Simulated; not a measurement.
## Charge state −1 of Na_i (8-fold void) in NaCl (Fm-3m)

One charge state (−1) of a self-interstitial in NaCl (Fm-3m), run in a cell of 54 host atoms with 1 Na put in.

Main program and level: unnamed code; plane-wave PAW DFT, PBEsol and HSE06; relaxation and single points of a defect supercell at fixed charge in a uniform background.

In doubt: a hybrid run on one k-point (step 3), which bears on gaps, levels and energies.

## Step 1: Starting point

The cell holds 55 atoms: 28 Na and 27 Cl. Cell: a = 11.883 Å, b = 11.883 Å, c = 11.883 Å, α = 60.0°, β = 60.0°, γ = 60.0°. It derives from NaCl (space group Fm-3m). Nearest the centre at fractional (0.250, 0.250, 0.917): Na55 at 0.00 Å, Na25 at 2.43 Å, Cl2 at 2.43 Å, Na19 at 2.43 Å, Na7 at 2.43 Å, Cl12 at 2.43 Å, Cl24 at 2.43 Å, Na29 at 2.43 Å. The cell carries charge −1.

Coordinates:

```xyz
55
Lattice="0.0000 8.4029 8.4029 8.4029 0.0000 8.4029 8.4029 8.4029 0.0000" Properties=species:S:1:pos:R:3 pbc="T T T"
Na    0.0000    0.0000    0.0000
Cl    2.8010    2.8010    2.8010
Na    2.8010    2.8010    0.0000
Cl    5.6019    5.6019    2.8010
Na    5.6019    5.6019    0.0000
Cl    8.4029    8.4029    2.8010
Na    2.8010    0.0000    2.8010
Cl    5.6019    2.8010    5.6019
Na    5.6019    2.8010    2.8010
Cl    8.4029    5.6019    5.6019
Na    8.4029    5.6019    2.8010
Cl   11.2038    8.4029    5.6019
Na    5.6019    0.0000    5.6019
Cl    8.4029    2.8010    8.4029
Na    8.4029    2.8010    5.6019
Cl   11.2038    5.6019    8.4029
Na   11.2038    5.6019    5.6019
Cl   14.0048    8.4029    8.4029
Na    0.0000    2.8010    2.8010
Cl    2.8010    5.6019    5.6019
Na    2.8010    5.6019    2.8010
Cl    5.6019    8.4029    5.6019
Na    5.6019    8.4029    2.8010
Cl    8.4029   11.2038    5.6019
Na    2.8010    2.8010    5.6019
Cl    5.6019    5.6019    8.4029
Na    5.6019    5.6019    5.6019
Cl    8.4029    8.4029    8.4029
Na    8.4029    8.4029    5.6019
Cl   11.2038   11.2038    8.4029
Na    5.6019    2.8010    8.4029
Cl    8.4029    5.6019   11.2038
Na    8.4029    5.6019    8.4029
Cl   11.2038    8.4029   11.2038
Na   11.2038    8.4029    8.4029
Cl   14.0048   11.2038   11.2038
Na    0.0000    5.6019    5.6019
Cl    2.8010    8.4029    8.4029
Na    2.8010    8.4029    5.6019
Cl    5.6019   11.2038    8.4029
Na    5.6019   11.2038    5.6019
Cl    8.4029   14.0048    8.4029
Na    2.8010    5.6019    8.4029
Cl    5.6019    8.4029   11.2038
Na    5.6019    8.4029    8.4029
Cl    8.4029   11.2038   11.2038
Na    8.4029   11.2038    8.4029
Cl   11.2038   14.0048   11.2038
Na    5.6019    5.6019   11.2038
Cl    8.4029    8.4029   14.0048
Na    8.4029    8.4029   11.2038
Cl   11.2038   11.2038   14.0048
Na   11.2038   11.2038   11.2038
Cl   14.0048   14.0048   14.0048
Na    9.8034    9.8034    4.2014
```

Screening for the image-charge correction: ε∞ = 2.56, ε0 = 6.02, from a response run on this crystal (DFPT, PBEsol) at that run's own cell.

The cell's shortest repeat is 11.9 Å.

## Step 2: Geometry, PBEsol

Each atom starts 0.05 Å or so off its site in a random direction: a symmetric start keeps its symmetry, and would miss off-centre moves and Jahn–Teller distortions. Forces are taken at one point at (¼, ¼, ¼). The cell holds 1 electron more than the neutral one, with a uniform background that keeps it neutral on the whole.

The input, qm1.relax/input.yaml:

```yaml
crystal:
  lattice:
    - [0.0, 2.80096063, 2.80096063]
    - [2.80096063, 0.0, 2.80096063]
    - [2.80096063, 2.80096063, 0.0]
  atoms:
    - { symbol: Na, position: [0.0, 0.0, 0.0] }
    - { symbol: Cl, position: [0.5, 0.5, 0.5] }
  supercell: [3, 3, 3]
  defects: [{ interstitial: { symbol: Na, position: [0.25, 0.25, 0.916667] } }]
total_charge: -1
basis:
  ecutwfc: 420
  xc_grid: 2
hamiltonian:
  xc: pbesol
  pseudopotentials: { kind: paw, paw: { folder: soft_1 }, xc_functional: pbe }
kpoints:
  mp_grid: { grid: [1, 1, 1], shift: [0.25, 0.25, 0.25] }
scf:
  occupations: { method: fixed }
  max_iter: 80
output:
  forces: true
  charged_corrections:
    epsilon: 2.56
    static_epsilon: 6.02
    defect_position: [0.25, 0.25, 0.916667]
relax:
  f_tol: 0.02
  max_steps: 60
  random_displacement: { amplitude: 0.05, seed: 8462 }
checkpoint:
  write: "../qm1.relax.run"
  compress: false
  write_wavefunctions: true
  write_every: 100000
```

Started as:

```bash
dft run input.yaml --threads 4 --pin off --max-ram 14131MiB --backend cpu --events-out ev --progress --plain --runs-dir out
```

Numbers of over 12 decimals in the logs are rounded to 6 here.

What it wrote:

```text
[... repeated set-up lines and file paths are left out, and long positions are rounded to six places ...]
Engine: dft, aarch64-unknown-linux-gnu
Pseudopotentials: kind: paw
Pseudopotential: Na, paw, valence charge 9, recommended cutoff 420 eV (normal), soft_1/Na.paw
Pseudopotential: Cl, paw, valence charge 7, recommended cutoff 420 eV (normal), soft_1/Cl.paw
Functional definition: PBEsol
  exchange = pbesol_x
  correlation = pbesol_c
Crystal: 55 atoms, lattice volume = 1186.628 Å³
Basis set: ecut = 420 eV, 23289 PW (Γ), exchange–correlation on 160×160×160 points (8 copies of the dense FFT grid, shifted against one another)
Bands: 276, of which v1, the nominal top of the filled ones, is band 221 counted from 1 (220 counted from 0)
Symmetry: 1 space group operations
k-points: 1
Non-local potential: Na, projectors of the file, l = 0: 3, l = 1: 2, l = 2: 1
Non-local potential: Cl, projectors of the file, l = 0: 2, l = 1: 2, l = 2: 1
PAW form: soft (Blöchl's): semilocal exchange-correlation on the pseudo side does not see the compensation charge
PAW frozen core: Na, regenerated for the run's functional, and the local potential with it (the file was generated under x = pbe(κ = 0.804, μ = 0.219515), c = pbe(β = 0.066725))
PAW frozen core: Cl, regenerated for the run's functional, and the local potential with it (the file was generated under x = pbe(κ = 0.804, μ = 0.219515), c = pbe(β = 0.066725))
PAW one-centre angular grid: Na, 110 points (default); XC on 64 Gauss nodes
PAW one-centre angular grid: Cl, 110 points (default); XC on 64 Gauss nodes
Initial density: superposition of atomic densities (chi_scale 0.1, normalization cell, long waves kept (reshape's long-wave potential 0.25 eV rms))
Initial wavefunctions: pseudopotential atomic-orbital guess
Functional: x = pbesol(κ = 0.804, μ = 0.123457), c = pbesol(β = 0.046)
SCF iter   1: F=—  HF=-70080.295387 eV  |F-HF|=—  |Δ(HF+E_count)|=         —  Δρ=7.17e-2  dr2=5.86e1  ethr=3.10e-3  ⟨swp⟩=6.0  Hψ=802  notcnv=0  defer=51
preconditioner: auto → Resta (q_TF=auto, 2.314 Å⁻¹)  ε∞=3.6  [insulator: Δε(μ)=1.234 eV  Ē_g=8.571 eV  n_scr=258 (ndim 8)  ℏωp=13.8 eV  f_vac=0.000  ε∞_Penn≈3.6]
SCF iter   2: F=—  HF=-70057.104703 eV  |F-HF|=—  |Δ(HF+E_count)|=    2.32e1  Δρ=2.35e-2  dr2=8.78e0  ethr=3.10e-3  ⟨swp⟩=4.0  Hψ=528  notcnv=0  defer=51
SCF iter   3: F=—  HF=-70053.570806 eV  |F-HF|=—  |Δ(HF+E_count)|=    3.53e0  Δρ=7.49e-3  dr2=9.00e-1  ethr=1.99e-3  ⟨swp⟩=3.0  Hψ=491  notcnv=0  defer=51
SCF iter   4: F=—  HF=-70053.236153 eV  |F-HF|=—  |Δ(HF+E_count)|=   3.35e-1  Δρ=1.42e-3  dr2=2.42e-2  ethr=2.04e-4  ⟨swp⟩=4.0  Hψ=341  notcnv=0  defer=53
SCF iter   5: F=—  HF=-70053.243503 eV  |F-HF|=—  |Δ(HF+E_count)|=   7.35e-3  Δρ=4.38e-4  dr2=2.64e-3  ethr=5.48e-6  ⟨swp⟩=3.0  Hψ=420  notcnv=0  defer=53
SCF iter   6: F=—  HF=-70053.246676 eV  |F-HF|=—  |Δ(HF+E_count)|=   3.17e-3  Δρ=9.22e-5  dr2=1.29e-4  ethr=5.98e-7  ⟨swp⟩=2.0  Hψ=387  notcnv=0  defer=53
SCF iter   7: F=-70053.246749 eV  HF=-70053.246749 eV  |F-HF|=3.43e-7  |Δ(HF+E_count)|=   7.35e-5  Δρ=2.72e-5  dr2=9.83e-6  ethr=2.26e-9  ⟨swp⟩=4.0  Hψ=1106  notcnv=0
SCF 1 converged in 7 iterations: F = -70053.246749 eV  dr2 = 9.83e-6
  greatest PAW one-centre occupation: 0.999 electrons in one spin orbital (limit 2), on the Na atom at site 54 (counted from 0), in its partial waves of l = 0
relax step   1: F+E_penalty+E_count = -70053.24674907 eV  Δ(F+E_penalty+E_count) = +0.000e0 eV  max|allowed force component| = 9.131e-1 eV/Å  Δτ_max = 0.0000 Å  (7 SCF iters, dr2 threshold 1.00e-5 eV, accepted)
[... the SCF cycles and remarks between the steps are left out from here to the last step ...]
relax step   2: F+E_penalty+E_count = -70054.05492969 eV  Δ(F+E_penalty+E_count) = -8.082e-1 eV  max|allowed force component| = 5.483e-1 eV/Å  Δτ_max = 0.1318 Å  (5 SCF iters, dr2 threshold 5.21e-5 eV, accepted)
relax step   3: F+E_penalty+E_count = -70054.50988914 eV  Δ(F+E_penalty+E_count) = -4.550e-1 eV  max|allowed force component| = 1.708e-1 eV/Å  Δτ_max = 0.2000 Å  (6 SCF iters, dr2 threshold 1.88e-5 eV, accepted)
relax step   4: F+E_penalty+E_count = -70054.57291123 eV  Δ(F+E_penalty+E_count) = -6.302e-2 eV  max|allowed force component| = 4.196e-2 eV/Å  Δτ_max = 0.0881 Å  (6 SCF iters, dr2 threshold 2.83e-6 eV, accepted)
SCF iter   1: F=—  HF=-70054.583735 eV  |F-HF|=—  |Δ(HF+E_count)|=         —  Δρ=1.31e-3  dr2=1.67e-2  ethr=3.48e-5  ⟨swp⟩=5.0  Hψ=649  notcnv=0  defer=53
SCF iter   2: F=—  HF=-70054.578316 eV  |F-HF|=—  |Δ(HF+E_count)|=   5.42e-3  Δρ=6.69e-4  dr2=4.03e-3  ethr=3.78e-6  ⟨swp⟩=2.0  Hψ=487  notcnv=0  defer=53
SCF iter   3: F=—  HF=-70054.576518 eV  |F-HF|=—  |Δ(HF+E_count)|=   1.80e-3  Δρ=5.55e-5  dr2=4.36e-5  ethr=9.13e-7  ⟨swp⟩=2.0  Hψ=451  notcnv=0  defer=53
SCF iter   4: F=—  HF=-70054.577418 eV  |F-HF|=—  |Δ(HF+E_count)|=   8.99e-4  Δρ=1.47e-5  dr2=3.39e-6  ethr=9.87e-9  ⟨swp⟩=2.0  Hψ=449  notcnv=0  defer=50
SCF iter   5: F=—  HF=-70054.577418 eV  |F-HF|=—  |Δ(HF+E_count)|=   3.11e-7  Δρ=4.75e-6  dr2=3.10e-7  ethr=7.66e-10  ⟨swp⟩=2.0  Hψ=449  notcnv=0  defer=50
SCF iter   6: F=-70054.577418 eV  HF=-70054.577418 eV  |F-HF|=3.07e-9  |Δ(HF+E_count)|=   1.50e-7  Δρ=1.14e-6  dr2=1.67e-8  ethr=2.26e-11  ⟨swp⟩=5.0  Hψ=913  notcnv=0
SCF 5 converged in 6 iterations: F = -70054.577418 eV  dr2 = 1.67e-8
relax step   5: F+E_penalty+E_count = -70054.57741803 eV  Δ(F+E_penalty+E_count) = -4.507e-3 eV  max|allowed force component| = 2.962e-3 eV/Å  Δτ_max = 0.0324 Å  (6 SCF iters, accepted)
NSCF: frozen V_eff on 1 k-points
the band table was solved once a step of the walk had ended and its energy, with any forces and stress, was formed, with the checks that follow a solve (1293 applications of the Hamiltonian). They found nothing against the state; [...]
SCF converged after 6 iterations
Free energy (F): -70054.577418 eV
Harris-Foulkes:  -70054.577418 eV  (|F-HF|=3.07e-9)
Internal energy: -70054.577418 eV  (E = F + TS)
E sigma→0 (E₀):  -70054.577418 eV
Fermi energy:    6.356081 eV
--- Per-component energies (eV) ---
  E_band       = -6429.136975
  E_kinetic    = 7335.276825
  E_local      = -46373.712821  (includes V_loc(G=0)·N_el)
  E_nonlocal   = 8665.932240
  E_hartree    = 15628.901337
  E_xc         = -3923.239253
  E_vxc        = -4492.787826  (∫ρ·V_xc dr)
  E_paw        = -25263.652680  (= ΣΔE_a)
  E_vpaw       = -2821.657064  (= ΣTr[D̂ρ^β])
  E_aug_tail   = 0.003664  (compensation charges beyond the density's cutoff)
  E_ewald      = -26127.735825
  E_core_change = 3.649096  (= ΣΔE_core)
  E_smearing   = -0.000000  (= −TS)
  E_closure    = 0.000000  (closes the sum)
  E_deformation_potential = -10.403806  (in the stress; not in F)
  Σ components = -70054.577418   (vs F -70054.577418, Δ=0.00e0)
--- Forces (eV/Å), atoms counted from 1 ---
  atom   1  Na    -0.00017736    -0.00042947    -0.00031636
  atom   2  Cl    -0.00192018    -0.00249409     0.00186675
  [... 3 atoms left out ...]
  atom   6  Cl     0.00266224     0.00294491     0.00273040
  atom   7  Na     0.00269167    -0.00269710    -0.00277858
  [... 4 atoms left out ...]
  atom  12  Cl    -0.00211203     0.00296169    -0.00222565
  [... 6 atoms left out ...]
  atom  19  Na    -0.00295478     0.00265188    -0.00287608
  atom  20  Cl    -0.00006050    -0.00054793     0.00010549
  [... 3 atoms left out ...]
  atom  24  Cl     0.00232462    -0.00280647    -0.00184340
  atom  25  Na     0.00239595     0.00251955     0.00254719
  [... 3 atoms left out ...]
  atom  29  Na    -0.00289821    -0.00287456     0.00269677
  [... 25 atoms left out ...]
  atom  55  Na     0.00017409     0.00044489    -0.00019585
  max |Σ_I F_I| component: 8.49e-6 eV/Å
--- Charged-cell corrections in eV (Makov–Payne, q = -1.000 e, ε = 6.020) ---
  F (periodic)     = -70054.577418  (uncorrected; the corrections below are reported, never added to it)
  E_corr1          = +0.326282  (monopole, q²α_M/2εL)
  F Makov-Payne    = -70054.251136  (F + E_corr1; no measured alignment; for a localised charge, not one spread in a band: unchecked)
  no potential alignment in this run, which stands beside a crystal: run the host's input off dft write-host-input, and read the two finished runs by dft place-levels (neither reads a slab, a wire or a sheet, whose cell leaves a vacuum)
--- Band table (eV) ---
  k-point 0: bands = ["-47.8502", "-47.6069", "-47.6034", "-47.6030", [... 268 left out ...] "11.0125", "11.0466", "11.1594", "11.1746"]
--- Relaxed structure (5 steps of the walk, 5 accepted, 0 SCFs on fresh bases) ---
  F+E_penalty+E_count = -70054.57741803 eV   max|allowed force component| = 2.962e-3 eV/Å
  atoms:
    - { symbol: Na, position: [-0.002222, -0.002352, 0.000632] }
    - { symbol: Cl, position: [0.163351, 0.163125, 0.176637] }
    [... 3 atoms left out ...]
    - { symbol: Cl, position: [0.162913, 0.162886, 0.828753] }
    - { symbol: Na, position: [-0.044372, 0.348302, 0.014176] }
    [... 4 atoms left out ...]
    - { symbol: Cl, position: [0.163155, 0.510884, 0.828958] }
    [... 6 atoms left out ...]
    - { symbol: Na, position: [0.348423, -0.044404, 0.014236] }
    - { symbol: Cl, position: [0.504446, 0.162369, 0.170282] }
    [... 3 atoms left out ...]
    - { symbol: Cl, position: [0.510908, 0.163024, 0.829173] }
    - { symbol: Na, position: [0.348024, 0.347852, 0.013936] }
    [... 3 atoms left out ...]
    - { symbol: Na, position: [0.348370, 0.348356, 0.621388] }
    [... 25 atoms left out ...]
    - { symbol: Na, position: [0.249867, 0.249864, 0.915576] }
```

Wall time 57 s (4 threads of Arm Neoverse V2, shared host); peak memory 2 GiB.

The steps of the relaxation:

```csv
step,energy less that of the first step (eV),largest force component (eV/Å)
1,0.0000,0.9131
2,-0.8082,0.5483
3,-1.2631,0.1708
4,-1.3262,0.0420
5,-1.3307,0.0030
```

The atoms that moved most (Å, from the sites as typed, ahead of the random displacement, the mean shift of all atoms taken out):

```
atom      dx      dy      dz  length
Na29  -0.248  -0.249   0.251   0.432
 Na7   0.251  -0.249  -0.248   0.432
Na19  -0.248   0.252  -0.247   0.431
Na25   0.245   0.246   0.244   0.424
 Cl6  -0.064  -0.065  -0.064   0.112
Cl12   0.061  -0.061   0.061   0.105
Cl24  -0.060   0.062   0.060   0.105
 Cl2   0.060   0.061  -0.059   0.104
```

The largest force component ends at 0.0030 eV/Å, within the tolerance of 0.02 eV/Å. The energy fell by 1.33 eV, counted from the randomly displaced start.

Neighbours of Na55 at the end:

```csv
atom,distance (Å)
Cl6,2.530
Cl12,2.533
Cl24,2.533
Cl2,2.533
Na29,2.854
Na7,2.855
Na19,2.855
Na25,2.858
```

## Step 3: Relaxation, HSE06

A change of functional changes the forces, most of all where a carrier localises, so the structure is relaxed again under HSE06.

The sampling is now the zone centre alone.

The input, qm1.hrelax/input.yaml:

```yaml
crystal:
  checkpoint: "../qm1.relax.run"
  host: checkpoint
total_charge: -1
basis:
  ecutwfc: 420
  xc_grid: 2
hamiltonian:
  xc: hse06
  pseudopotentials: { kind: paw, paw: { folder: soft_1 } }
kpoints:
  mp_grid: { grid: [1, 1, 1] }
scf:
  occupations: { method: fixed }
  max_iter: 80
output:
  forces: true
  charged_corrections:
    epsilon: 2.56
    static_epsilon: 6.02
    defect_position: [0.25, 0.25, 0.916667]
relax:
  f_tol: 0.03
  max_steps: 40
  escape_saddle: false
checkpoint:
  read: "../qm1.relax.run"
  write: "../qm1.hrelax.run"
  compress: false
  write_wavefunctions: true
  write_every: 100000
```

What it wrote:

```text
[...]
Warning: checkpoint.read: hamiltonian.xc differs: saved pbesol, current hse06; the SCF iterates under this deck's functional from the saved state
crystal.checkpoint: the structure is that of <dir>, a `relax` run, at its step 5: its result, under pbesol at a charge of -1 e; 55 atoms read, 0 with a starting moment; this deck's functional is hse06; crystal.structure_sha256 for this input is
exact exchange: scf.exx.singularity resolves to wigner_seitz, which cuts the screened interaction at the faces of the exchange supercell's Wigner-Seitz cell, so that each pair interacts once, at the shortest of its separations (the periodic images that this [...]
[...]
davidson cushion auto → on  (no smearing: the cushion is to keep the highest requested band from converging to the state above it; pin scf.eigensolver.cushion to override)
Crystal: 55 atoms, lattice volume = 1186.628 Å³
Basis set: ecut = 420 eV, 23289 PW (Γ), exchange–correlation on 160×160×160 points (8 copies of the dense FFT grid, shifted against one another)
Bands: 276, of which v1, the nominal top of the filled ones, is band 221 counted from 1 (220 counted from 0)
Symmetry: 1 space group operations
[...]
k-points: 1
[...]
iter 1 solved again at ethr=9.41e-5 eV; its pass at ethr=1.00e-1 eV (dr2=4.16e-1 eV) is discarded
[...]
SCF iter   8: F=-70854.696536 eV  HF=-70854.696536 eV  |F-HF|=1.41e-8  |Δ(HF+E_count)|=   3.20e-7  Δρ=1.35e-6  dr2=2.71e-8  ethr=2.51e-11  ⟨swp⟩=5.0  Hψ=834  notcnv=0
SCF 1 converged in 8 iterations: F = -70854.696536 eV  dr2 = 2.71e-8
[...]
Exchange kernel: α = 0.2500, screened, ω = 0.2079 Å⁻¹, Wigner–Seitz truncation, v(0) = 944.9231 eV·Å³, q-mesh 1×1×1, nearest image of the exchange supercell L = 11.88 Å, pair-density grid 45×45×45, without the augmentation charges, whose exchange is taken in [...]
Frozen-core exchange: fock
[...]
SCF iter   6: F=-70880.109997 eV  HF=-70880.110000 eV  |F-HF|=3.52e-6  |Δ(HF+E_count)|=   1.41e-6  Δρ=9.72e-6  dr2=5.80e-6  ethr=4.45e-9  ⟨swp⟩=4.0  Hψ=779  notcnv=0
SCF 2 stopped early in 6 iterations: F = -70880.109997 eV  dr2 = 5.80e-6
  Residual-converged pass: ⟨swp⟩=3.0  Hψ=774  notcnv=0  max |occ|·‖R‖ = 6.6e-6 eV (tolerance 6.7e-6 eV)  dr2=5.90e-6  dr2_onsite=2.86e-8  max |Δocc| = 0.0e0
hybrid outer 1: dexx = +5.052e-2 eV, tail = 3.26e-4 eV
SCF iter   1: F=—  HF=-70880.108324 eV  |F-HF|=—  |Δ(HF+E_count)|=         —  Δρ=6.73e-5  dr2=2.24e-5  ethr=3.69e-7  ⟨swp⟩=3.0  Hψ=611  notcnv=0
[...]
SCF iter   4: F=-70880.108312 eV  HF=-70880.108312 eV  |F-HF|=4.95e-10  |Δ(HF+E_count)|=   1.14e-7  Δρ=2.02e-6  dr2=1.41e-8  ethr=5.53e-11  ⟨swp⟩=3.0  Hψ=776  notcnv=0
SCF 3 converged in 4 iterations: F = -70880.108312 eV  dr2 = 1.41e-8
[...]
hybrid outer 2: dexx = +2.370e-6 eV, tail = 5.39e-8 eV, Δε = 4.41e-3 eV (about 1.15e-4 eV left of the loop's levels), ΔF = 1.26e-3 eV/Å (tail 7.72e-4)
WARN: the filled states extend beyond the cell (their overlap across the Brillouin zone is 0.098, against 0 in a metal and nearly 1 for localised states). With one k-point a hybrid's gap, moments and forces can then be wrong. [...]
relax step   1: F+E_penalty+E_count = -70880.10831233 eV  Δ(F+E_penalty+E_count) = +0.000e0 eV  max|allowed force component| = 1.756e-2 eV/Å  Δτ_max = 0.0000 Å  (18 SCF iters, accepted)
hybrid SCF converged: 2 outer / 10 inner (+8 warm-up), last move |dexx| = 2.37e-6 eV, tail = 5.39e-8 eV
Stability not checked: this state was not tested for a lower state beside it, because the functional holds exact exchange (a hybrid, or Hartree-Fock), whose exchange loop this test does not read (fock_operator; see scf.lower_state_search)
Free energy (F): -70880.108312 eV
[...]
Internal energy: -70880.108312 eV  (E = F + TS)
E sigma→0 (E₀):  -70880.108312 eV
Fermi energy:    6.541786 eV
[...]
--- Forces (eV/Å), atoms counted from 1 ---
  atom   1  Na    -0.00311466    -0.00339365    -0.00088479
  atom   2  Cl    -0.01463300    -0.01526813     0.01296913
  [... 3 atoms left out ...]
  atom   6  Cl     0.01535790     0.01567769     0.01548305
  atom   7  Na     0.00226563    -0.00496474    -0.00503905
  [... 1 atom left out ...]
  atom   9  Na     0.00259265     0.00468295     0.00157783
  [... 2 atoms left out ...]
  atom  12  Cl    -0.01483084     0.01417451    -0.01494941
  [... 6 atoms left out ...]
  atom  19  Na    -0.00522252     0.00220269    -0.00512098
  [... 4 atoms left out ...]
  atom  24  Cl     0.01344585    -0.01562608    -0.01456744
  atom  25  Na     0.00620911     0.00628845     0.00636080
  [... 3 atoms left out ...]
  atom  29  Na    -0.00517100    -0.00517205     0.00228250
  [... 25 atoms left out ...]
  atom  55  Na     0.00158570     0.00179881     0.00118679
  max |Σ_I F_I| component: 1.39e-4 eV/Å
--- Charged-cell corrections in eV (Makov–Payne, q = -1.000 e, ε = 6.020) ---
[...]
E_corr1          = +0.326282  (monopole, q²α_M/2εL)
[...]
--- Band table (eV) ---
[...]
guard bands above this table: 26 of the run's 276 bands. The solve was not asked for them (output.publish_guard_bands: true or output.eigenvalues: true publishes all)
--- Relaxed structure (1 steps of the walk, 1 accepted, 0 SCFs on fresh bases) ---
  F+E_penalty+E_count = -70880.10831233 eV   max|allowed force component| = 1.756e-2 eV/Å
  atoms:
    - { symbol: Na, position: [-0.002222, -0.002352, 0.000632] }
    - { symbol: Cl, position: [0.163351, 0.163125, 0.176637] }
    [... 3 atoms left out ...]
    - { symbol: Cl, position: [0.162913, 0.162886, 0.828753] }
    - { symbol: Na, position: [-0.044372, 0.348302, 0.014176] }
    [... 1 atom left out ...]
    - { symbol: Na, position: [-0.002233, 0.334594, 0.335959] }
    [... 2 atoms left out ...]
    - { symbol: Cl, position: [0.163155, 0.510884, 0.828958] }
    [... 6 atoms left out ...]
    - { symbol: Na, position: [0.348423, -0.044404, 0.014236] }
    [... 4 atoms left out ...]
    - { symbol: Cl, position: [0.510908, 0.163024, 0.829173] }
    - { symbol: Na, position: [0.348024, 0.347852, 0.013936] }
    [... 3 atoms left out ...]
    - { symbol: Na, position: [0.348370, 0.348356, 0.621388] }
    [... 25 atoms left out ...]
    - { symbol: Na, position: [0.249867, 0.249864, 0.915576] }
```

Run time: 87 s. Hardware: 4 threads; peak memory 2.2 GiB; 5.4 min of CPU time.

No atom moved by 0.005 Å in the relaxation.

The largest force component ends at 0.0176 eV/Å, within the tolerance of 0.03 eV/Å.

[end of part 1 of 2]

[Logs are printed without paths, hosts, clocks, repeated set-up lines and the standing remarks that a program may print on its own settings, such as how far it seeks lower states.]

[Hosts, paths, dates, database ids (printed as entryN), source tags and the programs' standing remarks are cut or masked in the printed files.]

[A defect's name tells the site on which it was built; relaxed atoms can leave that site.]

[For some hosts the program warned that the k-mesh of the response run may be too coarse for force constants and the static dielectric constant; such warnings are not shown here.]
